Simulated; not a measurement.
Records of electronic-structure calculations.

## Glassy 76Al2O3-24P2O5 (mol %) (137 atoms): cheaper and dearer calculations compared

The cell holds 137 atoms: 38 Al, 12 P and 87 O. Its edges and angles: a = 11.638 Å, b = 11.638 Å, c = 11.638 Å, α = 90.0°, β = 90.0°, γ = 90.0°. 137 atoms (38 Al, 12 P, 87 O) placed at random at 2.77 g/cm^3, melted at 4000 K for 10 ps at fixed volume with the Morse and Coulomb pair potential with partial charges (Pedone, Malavasi, Menziani, Cormack and Segre, J. Phys. Chem. B 110, 11780 (2006)). Quenched from 4000 K to 300 K at 50 K/ps and fixed volume, held 10 ps at zero pressure.

- method: Kohn-Sham DFT, PBE, PAW (set soft_2), plane waves (and 3 further levels or steps)
- program: unnamed code
- settings of one run: cutoff 420 eV, 1×1×1 k-mesh, fixed occupations, threads 8, repeats 1×1×1
- cost: 6 runs, 11 min in all on 8 threads of Intel Xeon Platinum 8488C (Sapphire Rapids), shared host (the runs of this entry)
- notes: One k-point samples the zone, so gaps and level spacings can miss the band edges. At 137 atoms the run with support functions high takes roughly 24 times the time of plane waves (whose run also made extra analyses, so the like-for-like ratio is larger), in 18 SCF cycles against 9. Between filled and empty levels lie 3.51 eV (at Γ alone); a semilocal functional tends to put such gaps too low. In a disordered cell it changes from sample to sample, and tail or defect levels can set it.
- free energy per atom: -576.6272 eV/atom
- pressure: 9.293 GPa
- r.m.s. force component: 1.065 eV/Å
- spacing of highest filled and lowest empty level: 3.506 eV
- wall time of the 6 DFT runs: 11 min

No finished run tests a higher cutoff or a denser k-mesh on its own, so convergence there is open. Of the numerical variants, basis.precision = "f64" and scf.eigensolver.kind = "davidson" (0.0012 %) and support functions high (0.074 %) stay within 1 % of the reference; cutoff 300 eV (4.9 %) lies over 1 %. Among the changes of functional, dispersion, potentials or spin set against this reference, functional HSE06 moves the forces most, by 211 meV/Å r.m.s. (20 %).

[Hosts, paths, dates, database ids (printed as entryN), source tags and the programs' standing remarks are cut or masked in the printed files.]
